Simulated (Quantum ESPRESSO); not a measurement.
Consider ScF3, space group Pm-3m.

Symmetry: Pm-3m, No. 221, cubic system. Conventional cell: a = 4.012 Å, b = 4.012 Å, c = 4.012 Å, α = 90.00°, β = 90.00°, γ = 90.00°. Nearest to Sc lie 6 F at 2.01 Å. Nearest to F lie 2 Sc at 2.01 Å. Farther neighbours and most contacts between anions are not listed.

```cif
data_structure
_symmetry_space_group_name_H-M 'P 1'
_symmetry_Int_Tables_number 1
_cell_length_a 4.0122
_cell_length_b 4.0122
_cell_length_c 4.0122
_cell_angle_alpha 90.000
_cell_angle_beta 90.000
_cell_angle_gamma 90.000
_cell_volume 64.59
loop_
_atom_site_label
_atom_site_type_symbol
_atom_site_fract_x
_atom_site_fract_y
_atom_site_fract_z
_atom_site_occupancy
Sc1 Sc 0.00000 0.00000 0.00000 1
F2 F 0.50000 0.00000 0.00000 1
F3 F 0.00000 0.50000 0.00000 1
F4 F 0.00000 0.00000 0.50000 1
```

Computed with Quantum ESPRESSO 7.5: DFT LDA, scalar-relativistic, plane waves, GBRV ultrasoft pseudopotentials. Run with cutoff 45 Ry, 6×6×6 k-mesh, fixed occupations, response threshold 1.00e-18, field response on, q point (0, 0, 0).

**Question.** What does the calculation give for the Born charge (rows field, columns displacement), before the sum rule?

Neutrality makes the Born charges add up to zero. The most electronegative element, F, alone carries negative charge. Symmetry leaves 2 kinds of site among the 4 atoms, and equivalent atoms share their principal values. Mean Born charge (rows field, columns displacement), before the sum rule: Sc1 3.97, F2 -1.32 e.

Born charge (rows field, columns displacement), before the sum rule (e), principal values of the symmetric part by kind of site:

```
atom  atoms with these values    low  middle   high   mean
 Sc1                        1   3.97    3.97   3.97   3.97
  F2                        3  -2.68   -0.64  -0.64  -1.32
```

In full for Sc1:

```
3.97 0.00 0.00
0.00 3.97 0.00
0.00 0.00 3.97
```

Wall times in the study that this comes from, which may hold more runs than are used here (LDA, ScF3, cutoff 45 Ry), on shared hosts:

| program | run | atoms | k-mesh | supercell | hardware | runs | wall time |
| --- | --- | --- | --- | --- | --- | --- | --- |
| Quantum ESPRESSO's pw.x | SCF | 4 | 4×4×4 | – | 8 MPI ranks of Intel Xeon at 2.70GHz | 1 | 4.2 s |
| Quantum ESPRESSO's pw.x | cell relaxation | 4 | 6×6×6 | – | 8 MPI ranks of Intel Xeon at 2.70GHz | 1 | 23 s |
| Quantum ESPRESSO's pw.x | SCF | 4 | 6×6×6 | – | 8 MPI ranks of Intel Xeon at 2.70GHz | 6 | 4.8 to 7.1 s each |
| Quantum ESPRESSO's ph.x | phonons by linear response | 4 | 6×6×6 | – | 8 MPI ranks of Intel Xeon at 2.70GHz | 6 | 86 s to 2.2 min each |
| Quantum ESPRESSO's pw.x | SCF | 32 in the unit cell | 2×2×2 | 2×2×2 | 4 MPI ranks of Intel Xeon at 2.70GHz | 7 | 3.4 to 5.9 min each |

Each time is that of one step. Some steps read the files of earlier runs, which need not all be listed here.

[Logs are printed without paths, hosts, clocks, repeated set-up lines and the standing remarks that a program may print on its own settings, such as how far it seeks lower states.]

[Hosts, paths, dates, database ids (printed as entryN), source tags and the programs' standing remarks are cut or masked in the printed files.]

[A step with changed settings may run another functional than the one named; its input shows which.]
